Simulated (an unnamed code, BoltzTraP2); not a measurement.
## ZnGeP2: deformation potentials from strained cells: cost of one run

unnamed code; DFT LDA, scalar-relativistic, plane waves, PAW. The cell holds 4 atoms.

input.yaml

```yaml
crystal:
  lattice:
    - [3.7503821158, 0.0, 0.0]
    - [0.0, 3.7692282571, 0.0]
    - [0.0, 0.0, 5.3941519332]
  atoms:
    - { symbol: Zn, position: [0.0, 0.0, 0.0] }
    - { symbol: Ge, position: [0.5, 0.5, 0.5] }
    - { symbol: P, position: [0.0, 0.5, 0.2436626306] }
    - { symbol: P, position: [0.5, 0.0, 0.7563373694] }
kpoints:
  mp_grid: { grid: [8, 8, 6] }
hamiltonian:
  xc: lda
scf:
  occupations: { method: gaussian, width: 0.01 }
  n_extra_bands: 8
output:
  forces: true
  stress: true
  eigenvalues: true
  eigenstates:
    kpoints:
      - [0.0, 0.5, 0.5]
      - [0.5, 0.0, 0.5]
      - [0.0, 0.0, 0.0]
      - [0.5, 0.5, 0.0]
      - [0.0, 0.0, 0.0]
  write_potential: true
  volumetric_format: npy
relax:
  adjacent_minimum: "off"
  f_tol: 0.002
  max_steps: 30
```

Started as:

```console
$ dft run input.yaml --threads 2 --pin off --max-ram 5120MiB --backend cpu --events-out ev --progress --plain --runs-dir out
```

The cutoff in use is 420 eV. For reference, a run of the same kind (4 atoms, 60 k-points, 26 bands and 1,475 plane waves; 16 SCF cycles) took 20 s and 0.39 GiB on the same hardware.

Q: Estimate wall time and peak memory on 2 threads of Arm Neoverse V1, shared host.

A cutoff of 420 eV is a sphere of radius 10.5 Å⁻¹, so a cell of 76 Å³ holds about V·G³/6π² = 1,490 plane waves. At two electrons a band, the 36 electrons need 18 bands, and 8 more are carried. Symmetry cuts the 8×8×6 mesh from 384 to 100 points. The run has 100 k-points, 26 bands and 1,475 plane waves. Taking the work of a cycle as k-points × spins × bands × plane waves, that is 1.7 times the reference, or 33 s at the reference's 16 cycles. The run needed 20 SCF cycles over 4 ionic steps, which makes it about 42 s. One copy of the wavefunctions takes 0.057 GiB at 16 bytes a coefficient, against 0.034 GiB in the reference; grids, projectors and work arrays come on top. Measured: about 43 s, with a peak of 0.45 GiB. The estimate holds within 25 %.

[Launcher and loader lines and one remark on files are left out of these logs.]

[Logs are printed without paths, hosts, clocks, repeated set-up lines and the standing remarks that a program may print on its own settings, such as how far it seeks lower states.]

[Hosts, paths, dates, database ids (printed as entryN), source tags and the programs' standing remarks are cut or masked in the printed files.]
